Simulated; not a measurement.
## SnSeS (model structure): second-harmonic generation and kin

How strongly does SnSeS (model structure) double the frequency of light? The cell was made here by substitution or stacking, whether or not such a phase is known.

Method: DFT, PBE, plane-wave PAW, default files, scalar-relativistic, independent-particle optical response without local fields.

Most raw output is cut from this account.

## 1. The structure

The cell holds 3 atoms: 1 Sn, 1 Se and 1 S. Cell: a = 3.317 Å, b = 3.317 Å, c = 29.354 Å, α = 90.0°, β = 90.0°, γ = 120.0°. All Ti replaced by Sn in a single layer of TiSeS. Vacuum lies along c. The height across the vacuum is the one that the program set for its solve, not the one typed.

As a file:

```cif
data_structure
_symmetry_space_group_name_H-M 'P 1'
_symmetry_Int_Tables_number 1
_cell_length_a 3.3170
_cell_length_b 3.3170
_cell_length_c 29.3539
_cell_angle_alpha 90.000
_cell_angle_beta 90.000
_cell_angle_gamma 120.000
_cell_volume 279.70
loop_
_atom_site_label
_atom_site_type_symbol
_atom_site_fract_x
_atom_site_fract_y
_atom_site_fract_z
_atom_site_occupancy
Sn1 Sn 0.00000 0.00000 0.31807 1
Se2 Se 0.66667 0.33333 0.36958 1
S3 S 0.33333 0.66667 0.27498 1
```

## 2. Relaxation

Spectra hang on bond lengths, so the cell is first brought to its minimum.

This step: DFT, PBE, plane-wave PAW, default files, scalar-relativistic, relaxation.

input.yaml

```yaml
crystal:
  lattice:
    - [3.31702573, 0.0, 0.0]
    - [-1.65851287, 2.87262855, 0.0]
    - [0.0, 0.0, 18.92030911]
  atoms:
    - { symbol: Sn, position: [0.0, 0.0, 0.49346447] }
    - { symbol: Se, position: [0.66666667, 0.33333333, 0.57338539] }
    - { symbol: S, position: [0.33333333, 0.66666667, 0.42661461] }
  periodic: [true, true, false]
kpoints:
  mp_grid: { grid: [8, 8, 1] }
scf:
  occupations: { method: fermi_dirac, width: 0.05 }
hamiltonian:
  xc: pbe
  pseudopotentials: { kind: paw }
output:
  forces: true
  stress: true
relax:
  f_tol: 0.02
  max_steps: 50
  cell: {}
```

On the command line:

```console
dft run input.yaml --threads 4 --pin off --max-ram 8192MiB --backend cpu --events-out ev --progress --plain --runs-dir out
```

Wall time 16 s (4 threads of Arm Neoverse V2, shared host); peak memory 0.61 GiB; 58 s of CPU time.

With the open boundary the program solves in a cell lengthened to 29.4 Å along the normal; volumes below are of that cell.

The steps of the relaxation:

| step | energy less that of the first step (eV) | largest force component (eV/Å) | volume (Å³) |
| --- | --- | --- | --- |
| 1 | 0.0000 | 6.3894 | 279.70 |
| 2 | -1.8490 | 1.8447 | 290.81 |
| 3 | -2.5923 | 0.8149 | 319.73 |
| 4 | -2.8858 | 0.2144 | 349.00 |
| 5 | -2.9139 | 0.0423 | 360.40 |
| 6 | -2.9147 | 0.0049 | 363.15 |
| 7* | -2.9260 | 0.0112 | 363.15 |
| 8 | -2.9261 | 0.0049 | 364.17 |
| 9* | -2.9262 | 0.0049 | 364.17 |

Relaxation steps marked * repeat the geometry before them on a plane-wave basis chosen anew for their cell, so energy and pressure can jump there.

The run keeps the 6 symmetry operations that it works with, so distortions that break them were not tested.

| cell as run | before | after | change |
| --- | --- | --- | --- |
| a (Å) | 3.317 | 3.785 | +14.1 % |
| b (Å) | 3.317 | 3.785 | +14.1 % |

The atoms that moved most (Å, along periodic axes as changes of fractional coordinates times the final cell, across vacuum about the mean position):

| atom | dx | dy | dz | length |
| --- | --- | --- | --- | --- |
| S3 | 0.000 | 0.000 | -0.163 | 0.163 |
| Se2 | 0.000 | 0.000 | 0.133 | 0.133 |
| Sn1 | 0.000 | 0.000 | 0.030 | 0.030 |

The relaxed structure:

```xyz
3
Lattice="3.7849 0.0000 0.0000 -1.8924 3.2778 0.0000 0.0000 0.0000 29.3539" Properties=species:S:1:pos:R:3
Sn    0.0000    0.0000    9.3667
Se    1.8924    1.0926   10.9815
S     0.0000    2.1852    7.9086
```

The relaxation ends with a largest force component of 0.0049 eV/Å.

## 3. Ground state and bands

The self-consistent density comes first; it also tells whether there is a gap, which decides the occupations and the need for a Drude term.

This step: DFT, PBE, plane-wave PAW, default files, scalar-relativistic, ground state.

input.yaml

```yaml
crystal:
  lattice:
    - [3.7848912485, 3.3e-09, 0.0]
    - [-1.8924456271, 3.2778119701, 0.0]
    - [0.0, 0.0, 29.3538970518]
  atoms:
    - { symbol: Sn, position: [0.0, 0.0, 0.3190947777] }
    - { symbol: Se, position: [0.6666666667, 0.3333333333, 0.3741074809] }
    - { symbol: S, position: [0.3333333333, 0.6666666667, 0.2694232275] }
  periodic: [true, true, false]
kpoints:
  mp_grid: { grid: [7, 7, 1] }
  band_path:
    path:
      - [0.0, 0.0, 0.0]
      - [0.5, 0.0, 0.0]
      - [0.33333333, 0.33333333, 0.0]
      - [0.0, 0.0, 0.0]
    npoints: 20
scf:
  occupations: { method: fermi_dirac, width: 0.05 }
  n_extra_bands: 7
hamiltonian:
  xc: pbe
  pseudopotentials: { kind: paw }
output:
  forces: true
  stress: true
  populations: true
  write_bands: true
  write_density: true
  write_potential: true
  elf: true
  volumetric_format: npy
```

It took 8.4 s on 4 threads; peak memory 0.76 GiB; 32 s of CPU time.

Numbers from this step:

* free energy: -12396.3880 eV
* Fermi energy: -5.718 eV
* gap by band count: 1.064 eV
* electrons: 36
* symmetry operations: 6
* gap on the path: 0.9669 eV
* least direct gap on the path: 1.366 eV

There is a gap, 0.97 eV on the path.

## 4. Spectrum

With the density converged, the vertical transitions are summed over the zone.

This step: DFT, PBE, plane-wave PAW, default files, scalar-relativistic, independent-particle optical response without local fields.

input.yaml, the sections that differ from step 3:

```yaml
kpoints:
  mp_grid: { grid: [7, 7, 1] }
scf:
  occupations: { method: fixed }
output:
  optics:
    e_range: [0, 15]
    de: 0.05
    sigma: 0.1
    nscf_kmesh: { grid: [18, 18, 1] }
    bands: { spectra_wanted_up_to: 15 }
# crystal, hamiltonian: as in step 3
```

It took 86 s on 4 threads; peak memory 1.5 GiB.

This step gave:

| Property | Result |
| --- | --- |
| static polarisability along x | 4.534 Å |
| onset (0.5 % absorbance, or the direct gap if higher) | 1.414 eV |
| strongest absorbance peak | 4.694 eV |
| peak absorbance | 24.52 % |
| least direct gap on the mesh | 1.365 eV |
| bands summed | 77 |
| spectra valid up to | 21.48 eV |
| program's estimate of the k-sum error in Im epsilon | 0.1 % |
| electrons in the f-sum | 17.31 |

The absorbance of the free sheet, E ∥ x or y has structure finer than the step of the table below, so its rows give means over 0.5 eV, whole bins alone (the curve runs from 0 to 15 eV). Peaks (eV: height): 3.65: 20.9, 4.70: 24.5, 6.40: 17.6, 8.60: 14.2.

Table of absorbance of the free sheet, E ∥ x or y by photon energy; means over each step:

| photon energy (eV) | absorbance of the free sheet, E ∥ x or y (%) |
| --- | --- |
| 1.0 | 0.00210 |
| 1.5 | 0.753 |
| 2.0 | 2.02 |
| 2.5 | 3.29 |
| 3.0 | 4.64 |
| 3.5 | 15.9 |
| 4.0 | 13.6 |
| 4.5 | 16.8 |
| 5.0 | 16.6 |
| 5.5 | 13.2 |
| 6.0 | 15.0 |
| 6.5 | 15.6 |
| 7.0 | 7.77 |
| 7.5 | 5.52 |
| 8.0 | 6.14 |
| 8.5 | 11.5 |
| 9.0 | 10.3 |
| 9.5 | 7.12 |
| 10.0 | 6.23 |
| 10.5 | 4.71 |
| 11.0 | 5.00 |
| 11.5 | 5.15 |
| 12.0 | 4.52 |
| 12.5 | 4.48 |
| 13.0 | 3.69 |
| 13.5 | 3.54 |
| 14.0 | 2.88 |
| 14.5 | 2.59 |

## 5. Second-order susceptibility

Perturbation theory gives the static χ(2) as a third derivative of the energy, with local fields and without empty bands; it vanishes with a centre of inversion.

This step: DFT, PBE, plane-wave PAW, default files, scalar-relativistic, static second-order response by perturbation theory.

Changes to input.yaml since step 4:

```diff
@@ -17,8 +17,3 @@
   pseudopotentials: { kind: paw }
-output:
-  optics:
-    e_range: [0, 15]
-    de: 0.05
-    sigma: 0.1
-    nscf_kmesh: { grid: [18, 18, 1] }
-    bands: { spectra_wanted_up_to: 15 }
+dielectric:
+  raman: true
```

It took 14 min on 4 threads; peak memory 2.8 GiB; 49 min of CPU time.

This step gave:

```
largest chi(2) component at low energy : 44.68 nm pm/V
```

Static second-order susceptibility; symmetry ties some of these components together, cell value times cell height. Chi2, by row:

| component | χ(2) (nm·pm/V) |
| --- | --- |
| xxy | -44.68 |
| yyy | 44.68 |

## 6. Summary of results

```
gap on the path                                                      : 0.967 eV
least direct gap on the path                                         : 1.37 eV
static polarisability along x                                        : 4.53 Å
onset (0.5 % absorbance, or the direct gap if higher)                : 1.41 eV
strongest absorbance peak                                            : 4.69 eV
peak absorbance                                                      : 24.5 %
largest chi(2) component at low energy (second-order susceptibility) : 44.7 nm pm/V
```

The largest component at low energy is 44.7 nm pm/V. In the base spectrum excitons and phonon-assisted transitions are missing, and so are local fields; PBE gaps are as a rule too small, which pulls the onset down and the polarisability up. In the base run ε includes the program's bounded estimate of what the bands above those summed add. Spin-orbit coupling is left out although heavy atoms are present. In the base run the cell is 29.4 Å high, and the in-plane polarisability is (ε − 1) times that height over 4π; a run in another cell uses its own height.

[Logs are printed without paths, hosts, clocks, repeated set-up lines and the standing remarks that a program may print on its own settings, such as how far it seeks lower states.]

[Hosts, paths, dates, database ids (printed as entryN), source tags and the programs' standing remarks are cut or masked in the printed files.]
